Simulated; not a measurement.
**Ga_N (0) in a 72-atom cell of GaN (P6_3mc)**

How does the lattice of GaN (P6_3mc) respond to Ga_N at charge 0, and which states lie at the filling edge? The model is a cell of 72 host atoms with 1 N taken out and 1 Ga put in.

Main program and level: unnamed code; plane-wave PAW DFT, r2SCAN and PBEsol; relaxation and single points of a defect supercell.

## 1. Starting point

The cell holds 72 atoms: 37 Ga and 35 N. Its edges and angles: a = 9.550 Å, b = 9.550 Å, c = 10.368 Å, α = 90.0°, β = 90.0°, γ = 120.0°. It derives from GaN (space group P6_3mc). Nearest the centre at fractional (0.556, 0.444, 0.438): Ga35 at 0.00 Å, Ga26 at 1.95 Å, Ga58 at 1.95 Å, Ga34 at 1.95 Å, Ga33 at 1.95 Å, N28 at 3.18 Å, N32 at 3.18 Å, N60 at 3.18 Å.

Coordinates:

```xyz
72
Lattice="9.5498 0.0000 0.0000 -4.7749 8.2704 0.0000 0.0000 0.0000 10.3677" Properties=species:S:1:pos:R:3 pbc="T T T"
Ga    1.5916    0.9189    2.5873
Ga    0.0000    1.8379    5.1792
N     1.5916    0.9189    4.5405
N     0.0000    1.8379    1.9486
Ga    1.5916    0.9189    7.7711
Ga    0.0000    1.8379   10.3630
N     1.5916    0.9189    9.7243
N     0.0000    1.8379    7.1324
Ga    0.0000    3.6757    2.5873
Ga   -1.5916    4.5947    5.1792
N     0.0000    3.6757    4.5405
N    -1.5916    4.5947    1.9486
Ga    0.0000    3.6757    7.7711
Ga   -1.5916    4.5947   10.3630
N     0.0000    3.6757    9.7243
N    -1.5916    4.5947    7.1324
Ga   -1.5916    6.4325    2.5873
Ga   -3.1833    7.3515    5.1792
N    -1.5916    6.4325    4.5405
N    -3.1833    7.3515    1.9486
Ga   -1.5916    6.4325    7.7711
Ga   -3.1833    7.3515   10.3630
N    -1.5916    6.4325    9.7243
N    -3.1833    7.3515    7.1324
Ga    4.7749    0.9189    2.5873
Ga    3.1833    1.8379    5.1792
N     4.7749    0.9189    4.5405
N     3.1833    1.8379    1.9486
Ga    4.7749    0.9189    7.7711
Ga    3.1833    1.8379   10.3630
N     4.7749    0.9189    9.7243
N     3.1833    1.8379    7.1324
Ga    3.1833    3.6757    2.5873
Ga    1.5916    4.5947    5.1792
Ga    3.1833    3.6757    4.5405
N     1.5916    4.5947    1.9486
Ga    3.1833    3.6757    7.7711
Ga    1.5916    4.5947   10.3630
N     3.1833    3.6757    9.7243
N     1.5916    4.5947    7.1324
Ga    1.5916    6.4325    2.5873
Ga    0.0000    7.3515    5.1792
N     1.5916    6.4325    4.5405
N     0.0000    7.3515    1.9486
Ga    1.5916    6.4325    7.7711
Ga    0.0000    7.3515   10.3630
N     1.5916    6.4325    9.7243
N     0.0000    7.3515    7.1324
Ga    7.9582    0.9189    2.5873
Ga    6.3665    1.8379    5.1792
N     7.9582    0.9189    4.5405
N     6.3665    1.8379    1.9486
Ga    7.9582    0.9189    7.7711
Ga    6.3665    1.8379   10.3630
N     7.9582    0.9189    9.7243
N     6.3665    1.8379    7.1324
Ga    6.3665    3.6757    2.5873
Ga    4.7749    4.5947    5.1792
N     6.3665    3.6757    4.5405
N     4.7749    4.5947    1.9486
Ga    6.3665    3.6757    7.7711
Ga    4.7749    4.5947   10.3630
N     6.3665    3.6757    9.7243
N     4.7749    4.5947    7.1324
Ga    4.7749    6.4325    2.5873
Ga    3.1833    7.3515    5.1792
N     4.7749    6.4325    4.5405
N     3.1833    7.3515    1.9486
Ga    4.7749    6.4325    7.7711
Ga    3.1833    7.3515   10.3630
N     4.7749    6.4325    9.7243
N     3.1833    7.3515    7.1324
```

The host's dielectric constants go in as inputs: (5.83, 5.83, 6.02) for the electrons alone, (10.10, 10.10, 11.19) with the ions, computed on the host (DFPT, PBEsol, on the r2SCAN cell), and a cell off the functional's own equilibrium shifts the ionic part.

The cell's shortest repeat is 9.5 Å.

## 2. Geometry, r2SCAN

Each atom starts 0.05 Å or so off its site in a random direction: a symmetric start keeps its symmetry, and would miss off-centre moves and Jahn–Teller distortions. Forces are taken at one point at (¼, ¼, ¼).

Input file q0.relax/input.yaml:

```yaml
crystal:
  lattice:
    - [3.18327254, 0.0, 0.0]
    - [-1.59163627, 2.75679489, 0.0]
    - [0.0, 0.0, 5.18383161]
  atoms:
    - { symbol: Ga, position: [0.66666667, 0.33333333, 0.49910624] }
    - { symbol: Ga, position: [0.33333333, 0.66666667, 0.99910624] }
    - { symbol: "N", position: [0.66666667, 0.33333333, 0.87589376] }
    - { symbol: "N", position: [0.33333333, 0.66666667, 0.37589376] }
  supercell: [3, 3, 2]
  defects: [{ substitution: { at: 34, symbol: Ga } }]
basis:
  ecutwfc: 500
  xc_grid: 2
hamiltonian:
  xc: r2scan
  pseudopotentials: { kind: paw, paw: { folder: soft_1 } }
kpoints:
  mp_grid: { grid: [1, 1, 1], shift: [0.25, 0.25, 0.25] }
scf:
  occupations: { method: fixed }
  max_iter: 80
output:
  forces: true
  charged_corrections: { epsilon: [5.83, 5.83, 6.02], static_epsilon: [10.1, 10.1, 11.19] }
relax:
  f_tol: 0.02
  max_steps: 80
  random_displacement: { amplitude: 0.05, seed: 7076 }
checkpoint:
  write: "../q0.relax.run"
  compress: false
  write_wavefunctions: true
  write_every: 100000
```

Run with:

```
$ dft run input.yaml --threads 4 --pin off --max-ram 15073MiB --backend cpu --events-out ev --progress --plain --runs-dir out
```

Numbers of over 12 decimals in the logs are rounded to 6 here.

The log of the run:

```text
[... repeated set-up lines and file paths are left out, and long positions are rounded to six places ...]
Engine: dft, aarch64-unknown-linux-gnu
Pseudopotentials: kind: paw
Pseudopotential: Ga, paw, valence charge 13, recommended cutoff 500 eV (meta_gga), soft_1/Ga.paw
Pseudopotential: N, paw, valence charge 5, recommended cutoff 500 eV (meta_gga), soft_1/N.paw
Functional definition: r2SCAN
  parameter k0 = 0.174
  parameter k1 = 0.065
  parameter a1 = 4.9479
  exchange = r2scan_x(k0 = k0, k1 = k1, a1 = a1)
  correlation = r2scan_c
Crystal: 72 atoms, lattice volume = 818.845 Å³
Basis set: ecut = 500 eV, 20899 PW (Γ), exchange–correlation on 144×144×160 points (8 copies of the dense FFT grid, shifted against one another)
Bands: 400, of which v1, the nominal top of the filled ones, is band 328 counted from 1 (327 counted from 0)
Symmetry: 1 space group operations
k-points: 1
Non-local potential: Ga, projectors of the file, l = 0: 2, l = 1: 2, l = 2: 3, l = 3: 1
Non-local potential: N, projectors of the file, l = 0: 2, l = 1: 2, l = 2: 1
PAW form: soft (Blöchl's): semilocal exchange-correlation on the pseudo side does not see the compensation charge
PAW frozen core: Ga, regenerated for the run's functional (the file was generated under x = pbe(κ = 0.804, μ = 0.219515), c = pbe(β = 0.066725))
PAW frozen core: N, regenerated for the run's functional (the file was generated under x = pbe(κ = 0.804, μ = 0.219515), c = pbe(β = 0.066725))
PAW one-centre angular grid: Ga, 590 points (default); XC on 160 Gauss nodes
PAW one-centre angular grid: N, 302 points (default); XC on 160 Gauss nodes
Initial density: superposition of atomic densities (chi_scale 0.1, normalization cell, long waves kept (reshape's long-wave potential 0.48 eV rms))
Initial wavefunctions: pseudopotential atomic-orbital guess
Functional: x = r2scan, c = r2scan; τ floored in thin density (d = 2e-4 eV/Å³)
SCF iter   1: F=—  HF=-153761.731775 eV  |F-HF|=—  |Δ(HF+E_count)|=         —  Δρ=1.11e-1  dr2=1.02e2  dr2_τ=9.05e0  ethr=3.10e-3  ⟨swp⟩=4.0  Hψ=1076  notcnv=0  defer=70
preconditioner: auto → Resta (q_TF=auto, 2.629 Å⁻¹)  ε∞=4.4  [insulator: Δε(μ)=0.042 eV  Ē_g=17.942 eV  n_scr=236 (ndim 8)  ℏωp=33.2 eV  f_vac=0.000  ε∞_Penn≈4.4]
SCF iter   2: F=—  HF=-153742.344522 eV  |F-HF|=—  |Δ(HF+E_count)|=    1.94e1  Δρ=5.16e-2  dr2=1.53e1  dr2_τ=1.01e0  ethr=3.10e-3  ⟨swp⟩=3.0  Hψ=775  notcnv=0  defer=70
SCF iter   3: F=—  HF=-153743.426279 eV  |F-HF|=—  |Δ(HF+E_count)|=    1.08e0  Δρ=2.29e-2  dr2=5.48e0  dr2_τ=3.10e-1  ethr=2.33e-3  ⟨swp⟩=2.0  Hψ=768  notcnv=0  defer=70
SCF iter   4: F=—  HF=-153743.208492 eV  |F-HF|=—  |Δ(HF+E_count)|=   2.18e-1  Δρ=1.35e-2  dr2=2.26e0  dr2_τ=1.80e-1  ethr=8.36e-4  ⟨swp⟩=3.0  Hψ=650  notcnv=0  defer=70
SCF iter   5: F=—  HF=-153742.906330 eV  |F-HF|=—  |Δ(HF+E_count)|=   3.02e-1  Δρ=6.05e-3  dr2=4.48e-1  dr2_τ=1.22e-2  ethr=3.45e-4  ⟨swp⟩=2.0  Hψ=442  notcnv=0  defer=70
SCF iter   6: F=—  HF=-153742.926748 eV  |F-HF|=—  |Δ(HF+E_count)|=   2.04e-2  Δρ=7.96e-3  dr2=8.50e-1  dr2_τ=2.50e-2  ethr=6.82e-5  ⟨swp⟩=2.0  Hψ=626  notcnv=0  defer=70
SCF iter   7: F=—  HF=-153742.912976 eV  |F-HF|=—  |Δ(HF+E_count)|=   1.38e-2  Δρ=6.89e-3  dr2=7.19e-1  dr2_τ=1.16e-2  ethr=6.82e-5  ⟨swp⟩=2.0  Hψ=445  notcnv=0  defer=70
SCF iter   8: F=—  HF=-153742.897956 eV  |F-HF|=—  |Δ(HF+E_count)|=   1.50e-2  Δρ=3.01e-3  dr2=1.27e-1  dr2_τ=4.40e-3  ethr=6.82e-5  ⟨swp⟩=2.0  Hψ=337  notcnv=0  defer=70
SCF iter   9: F=—  HF=-153742.892830 eV  |F-HF|=—  |Δ(HF+E_count)|=   5.13e-3  Δρ=1.28e-3  dr2=2.25e-2  dr2_τ=1.94e-4  ethr=1.93e-5  ⟨swp⟩=2.0  Hψ=337  notcnv=0  defer=70
SCF iter  10: F=—  HF=-153742.891672 eV  |F-HF|=—  |Δ(HF+E_count)|=   1.16e-3  Δρ=3.33e-4  dr2=9.95e-4  dr2_τ=5.74e-5  ethr=3.43e-6  ⟨swp⟩=2.0  Hψ=338  notcnv=0  defer=70
SCF iter  11: F=—  HF=-153742.892253 eV  |F-HF|=—  |Δ(HF+E_count)|=   5.81e-4  Δρ=2.43e-4  dr2=6.94e-4  dr2_τ=1.90e-5  ethr=1.52e-7  ⟨swp⟩=2.0  Hψ=695  notcnv=0  defer=66
SCF iter  12: F=—  HF=-153742.892377 eV  |F-HF|=—  |Δ(HF+E_count)|=   1.24e-4  Δρ=5.42e-4  dr2=4.29e-3  dr2_τ=9.20e-5  ethr=1.06e-7  ⟨swp⟩=2.0  Hψ=643  notcnv=0  defer=66  recentre
SCF iter  13: F=—  HF=-153742.892261 eV  |F-HF|=—  |Δ(HF+E_count)|=   1.16e-4  Δρ=8.54e-5  dr2=9.44e-5  dr2_τ=2.43e-6  ethr=1.06e-7  ⟨swp⟩=2.0  Hψ=624  notcnv=0  defer=66
SCF iter  14: F=—  HF=-153742.892263 eV  |F-HF|=—  |Δ(HF+E_count)|=   2.37e-6  Δρ=7.67e-5  dr2=8.46e-5  dr2_τ=1.87e-6  ethr=1.44e-8  ⟨swp⟩=2.0  Hψ=443  notcnv=0  defer=66
SCF iter  15: F=—  HF=-153742.892262 eV  |F-HF|=—  |Δ(HF+E_count)|=   1.18e-6  Δρ=3.22e-5  dr2=1.36e-5  dr2_τ=1.24e-7  ethr=1.29e-8  ⟨swp⟩=1.0  Hψ=335  notcnv=0  defer=66
SCF iter  16: F=-153742.892259 eV  HF=-153742.892262 eV  |F-HF|=2.61e-6  |Δ(HF+E_count)|=   2.63e-8  Δρ=1.49e-5  dr2=3.40e-6  dr2_τ=1.10e-7  ethr=1.52e-9  ⟨swp⟩=3.0  Hψ=1048  notcnv=0
SCF 1 converged in 16 iterations: F = -153742.892259 eV  dr2 = 3.40e-6
  greatest PAW one-centre occupation: 0.995 electrons in one spin orbital (limit 2), on the Ga atom at site 57 (counted from 0), in its partial waves of l = 2
relax step   1: F+E_penalty+E_count = -153742.89225929 eV  Δ(F+E_penalty+E_count) = +0.000e0 eV  max|allowed force component| = 8.553e0 eV/Å  Δτ_max = 0.0000 Å  (16 SCF iters, dr2 threshold 1.00e-5 eV, accepted)
[... the SCF cycles and remarks between the steps are left out from here to the last step ...]
relax step   2: F+E_penalty+E_count = -153747.98469944 eV  Δ(F+E_penalty+E_count) = -5.092e0 eV  max|allowed force component| = 2.152e0 eV/Å  Δτ_max = 0.1981 Å  (9 SCF iters, dr2 threshold 1.00e-4 eV, accepted)
relax step   3: F+E_penalty+E_count = -153749.43595828 eV  Δ(F+E_penalty+E_count) = -1.451e0 eV  max|allowed force component| = 5.597e-1 eV/Å  Δτ_max = 0.2000 Å  (7 SCF iters, dr2 threshold 1.00e-4 eV, accepted)
relax step   4: F+E_penalty+E_count = -153749.13941393 eV  Δ(F+E_penalty+E_count) = +2.965e-1 eV  max|allowed force component| = 1.284e0 eV/Å  Δτ_max = 0.2000 Å  (8 SCF iters, dr2 threshold 1.98e-5 eV, rejected (line search))
relax step   5: F+E_penalty+E_count = -153749.54780821 eV  Δ(F+E_penalty+E_count) = -1.118e-1 eV  max|allowed force component| = 1.427e-1 eV/Å  Δτ_max = 0.0539 Å  (10 SCF iters, accepted)
relax step   6: F+E_penalty+E_count = -153749.55156508 eV  Δ(F+E_penalty+E_count) = -3.757e-3 eV  max|allowed force component| = 7.094e-2 eV/Å  Δτ_max = 0.0074 Å  (6 SCF iters, dr2 threshold 1.32e-6 eV, accepted)
relax step   7: F+E_penalty+E_count = -153749.54630289 eV  Δ(F+E_penalty+E_count) = +5.262e-3 eV  max|allowed force component| = 1.168e-1 eV/Å  Δτ_max = 0.0301 Å  (8 SCF iters, rejected (line search))
SCF iter   1: F=—  HF=-153749.541197 eV  |F-HF|=—  |Δ(HF+E_count)|=         —  Δρ=1.95e-3  dr2=1.50e-2  dr2_τ=2.95e-2  ethr=2.71e-5  ⟨swp⟩=5.0  Hψ=911  notcnv=0  defer=70
SCF iter   2: F=—  HF=-153749.551651 eV  |F-HF|=—  |Δ(HF+E_count)|=   1.05e-2  Δρ=9.95e-4  dr2=2.78e-3  dr2_τ=9.46e-5  ethr=2.28e-6  ⟨swp⟩=2.0  Hψ=768  notcnv=0  defer=70
SCF iter   3: F=—  HF=-153749.551912 eV  |F-HF|=—  |Δ(HF+E_count)|=   2.60e-4  Δρ=2.86e-4  dr2=5.68e-4  dr2_τ=5.74e-5  ethr=4.23e-7  ⟨swp⟩=2.0  Hψ=633  notcnv=0  defer=70
SCF iter   4: F=—  HF=-153749.552004 eV  |F-HF|=—  |Δ(HF+E_count)|=   9.26e-5  Δρ=8.33e-5  dr2=5.30e-5  dr2_τ=4.79e-6  ethr=8.65e-8  ⟨swp⟩=2.0  Hψ=658  notcnv=0  defer=65
SCF iter   5: F=—  HF=-153749.552493 eV  |F-HF|=—  |Δ(HF+E_count)|=   4.89e-4  Δρ=3.21e-5  dr2=7.71e-6  dr2_τ=2.82e-7  ethr=8.08e-9  ⟨swp⟩=2.0  Hψ=659  notcnv=0  defer=65
SCF iter   6: F=—  HF=-153749.552493 eV  |F-HF|=—  |Δ(HF+E_count)|=   3.50e-7  Δρ=1.16e-5  dr2=1.04e-6  dr2_τ=8.90e-8  ethr=1.17e-9  ⟨swp⟩=2.0  Hψ=662  notcnv=0  defer=65
SCF iter   7: F=—  HF=-153749.552493 eV  |F-HF|=—  |Δ(HF+E_count)|=   3.45e-8  Δρ=4.23e-6  dr2=1.07e-7  dr2_τ=6.19e-9  ethr=1.59e-10  ⟨swp⟩=2.0  Hψ=663  notcnv=0  defer=65
SCF iter   8: F=-153749.552493 eV  HF=-153749.552493 eV  |F-HF|=1.73e-8  |Δ(HF+E_count)|=   1.60e-7  Δρ=1.82e-6  dr2=2.73e-8  dr2_τ=3.37e-9  ethr=1.52e-11  ⟨swp⟩=4.0  Hψ=1353  notcnv=0
SCF 8 converged in 8 iterations: F = -153749.552493 eV  dr2 = 2.73e-8
relax step   8: F+E_penalty+E_count = -153749.55249339 eV  Δ(F+E_penalty+E_count) = -9.283e-4 eV  max|allowed force component| = 1.103e-2 eV/Å  Δτ_max = 0.0116 Å  (8 SCF iters, accepted)
NSCF: frozen V_eff on 1 k-points
the band table was solved once a step of the walk had ended and its energy, with any forces and stress, was formed, with the checks that follow a solve (1480 applications of the Hamiltonian). They found nothing against the state; [...]
iter 1 solved again at ethr=4.18e-12 eV; its pass at ethr=3.10e-3 eV (dr2=2.74e-8 eV) is discarded
SCF iter   1: F=—  HF=-153749.552493 eV  |F-HF|=—  |Δ(HF+E_count)|=         —  Δρ=1.82e-6  dr2=2.73e-8  dr2_τ=3.37e-9  ethr=4.18e-12  ⟨swp⟩=3.0  Hψ=1449  notcnv=0
SCF iter   2: F=-153749.552493 eV  HF=-153749.552493 eV  |F-HF|=1.22e-9  |Δ(HF+E_count)|=   2.62e-9  Δρ=6.63e-7  dr2=2.79e-9  dr2_τ=6.41e-10  ethr=4.17e-12  ⟨swp⟩=3.0  Hψ=1059  notcnv=0
SCF 9 converged in 2 iterations: F = -153749.552493 eV  dr2 = 2.79e-9
NSCF: frozen V_eff on 1 k-points
the band table was solved once a step of the walk had ended and its energy, with any forces and stress, was formed, with the checks that follow a solve (1110 applications of the Hamiltonian). They found nothing against the state; [...]
SCF converged after 2 iterations
Free energy (F): -153749.552493 eV
Harris-Foulkes:  -153749.552493 eV  (|F-HF|=1.22e-9)
Internal energy: -153749.552493 eV  (E = F + TS)
E sigma→0 (E₀):  -153749.552493 eV
Fermi energy:    11.000580 eV
--- Per-component energies (eV) ---
  E_band       = -472.518178
  E_kinetic    = 8662.597365
  E_local      = -51804.156457  (includes V_loc(G=0)·N_el)
  E_nonlocal   = -2043.563041
  E_hartree    = 33057.922475
  E_xc         = -4182.040269
  E_vxc        = -5033.126180  (∫ρ·V_xc dr)
  E_paw        = -78949.544930  (= ΣΔE_a)
  E_vpaw       = -16644.271540  (= ΣTr[D̂ρ^β])
  E_aug_tail   = 0.000946  (compensation charges beyond the density's cutoff)
  E_vtau       = 274.155885  (kinetic-family band-sum trace: ∫τ·v_τ [+ j·A + Jᵃ·Aᵃ] dr)
  E_ewald      = -58465.570397
  E_core_change = -25.198186  (= ΣΔE_core)
  E_smearing   = -0.000000  (= −TS)
  E_closure    = -0.000000  (closes the sum)
  Σ components = -153749.552493   (vs F -153749.552493, Δ=0.00e0)
--- Forces (eV/Å), atoms counted from 1 ---
  atom   1  Ga    -0.00033633    -0.00165617    -0.00330932
  atom   2  Ga    -0.00290517     0.00269997    -0.00367786
  [... 23 atoms left out ...]
  atom  26  Ga     0.00103622     0.00591592    -0.00160666
  [... 1 atom left out ...]
  atom  28  N     -0.00181336     0.00233178     0.00007106
  [... 3 atoms left out ...]
  atom  32  N     -0.00103757    -0.00066489     0.00455185
  atom  33  Ga     0.00727456     0.00408099    -0.00925539
  atom  34  Ga     0.00204537     0.01107582    -0.00640305
  atom  35  Ga    -0.00612180    -0.00257942    -0.00398306
  atom  36  N     -0.00161899    -0.00163027    -0.00053846
  [... 21 atoms left out ...]
  atom  58  Ga     0.00001991     0.00343633    -0.00569771
  [... 1 atom left out ...]
  atom  60  N     -0.00371772     0.00187373     0.00836504
  [... 3 atoms left out ...]
  atom  64  N     -0.00329888     0.00110586     0.00358754
  [... 8 atoms left out ...]
  max |Σ_I F_I| component: 7.06e-3 eV/Å
--- Band table (eV) ---
  k-point 0: bands = ["-7.0469", "-6.8480", "-6.8201", "-6.7308", [... 392 left out ...] "18.9414", "18.9719", "19.0595", "19.0749"]
--- Relaxed structure (8 steps of the walk, 6 accepted, 0 SCFs on fresh bases) ---
  F+E_penalty+E_count = -153749.55249339 eV   max|allowed force component| = 1.103e-2 eV/Å
  atoms:
    - { symbol: Ga, position: [0.223416, 0.109735, 0.247745] }
    - { symbol: Ga, position: [0.108350, 0.221983, 0.499406] }
    [... 23 atoms left out ...]
    - { symbol: Ga, position: [0.416618, 0.195481, 0.506620] }
    [... 1 atom left out ...]
    - { symbol: N, position: [0.438436, 0.207283, 0.172623] }
    [... 3 atoms left out ...]
    - { symbol: N, position: [0.440443, 0.216162, 0.693584] }
    - { symbol: Ga, position: [0.564600, 0.434877, 0.214498] }
    - { symbol: Ga, position: [0.430254, 0.568354, 0.523633] }
    - { symbol: Ga, position: [0.554036, 0.446616, 0.426906] }
    - { symbol: N, position: [0.446256, 0.553428, 0.182956] }
    [... 21 atoms left out ...]
    - { symbol: Ga, position: [0.804682, 0.582945, 0.506739] }
    [... 1 atom left out ...]
    - { symbol: N, position: [0.792268, 0.561068, 0.172546] }
    [... 3 atoms left out ...]
    - { symbol: N, position: [0.783902, 0.559511, 0.693837] }
    [... 8 atoms left out ...]
```

Run time: 4.3 min. Hardware: 4 threads of Arm Neoverse V2, shared host; peak memory 2.8 GiB; 17 min of CPU time.

Relaxation path:

```
step  energy less that of the first step (eV)  largest force component (eV/Å)
   1                                   0.0000                          8.5534
   2                                  -5.0924                          2.1516
   3                                  -6.5437                          0.5597
   4                                  -6.2472                          1.2839
   5                                  -6.6555                          0.1427
   6                                  -6.6593                          0.0709
   7                                  -6.6540                          0.1168
   8                                  -6.6602                          0.0110
```

Relaxation steps 4, 7 were tried and not accepted.

The atoms that moved most (Å, from the sites as typed, ahead of the random displacement):

```
atom      dx      dy      dz  length
Ga33   0.132  -0.078  -0.363   0.394
Ga34  -0.197   0.107   0.250   0.336
Ga58   0.126   0.228   0.075   0.271
Ga26  -0.138  -0.220   0.074   0.270
 N28   0.014  -0.122  -0.159   0.201
 N60   0.112   0.047  -0.159   0.200
 N40  -0.065   0.036   0.181   0.195
 N67   0.029   0.130  -0.025   0.136
```

The largest force component ends at 0.0110 eV/Å, within the tolerance of 0.02 eV/Å. The energy fell by 6.66 eV, counted from the randomly displaced start.

Neighbours of Ga35 at the end:

```
atom  distance (Å)
Ga33         2.210
Ga58         2.235
Ga26         2.238
Ga34         2.265
 N36         3.090
 N43         3.174
 N11         3.184
 N27         3.204
 N59         3.204
```

[end of part 1 of 2]

[Logs are printed without paths, hosts, clocks, repeated set-up lines and the standing remarks that a program may print on its own settings, such as how far it seeks lower states.]

[Hosts, paths, dates, database ids (printed as entryN), source tags and the programs' standing remarks are cut or masked in the printed files.]

[A defect's name tells the site on which it was built; relaxed atoms can leave that site.]

[For some hosts the program warned that the k-mesh of the response run may be too coarse for force constants and the static dielectric constant; such warnings are not shown here.]
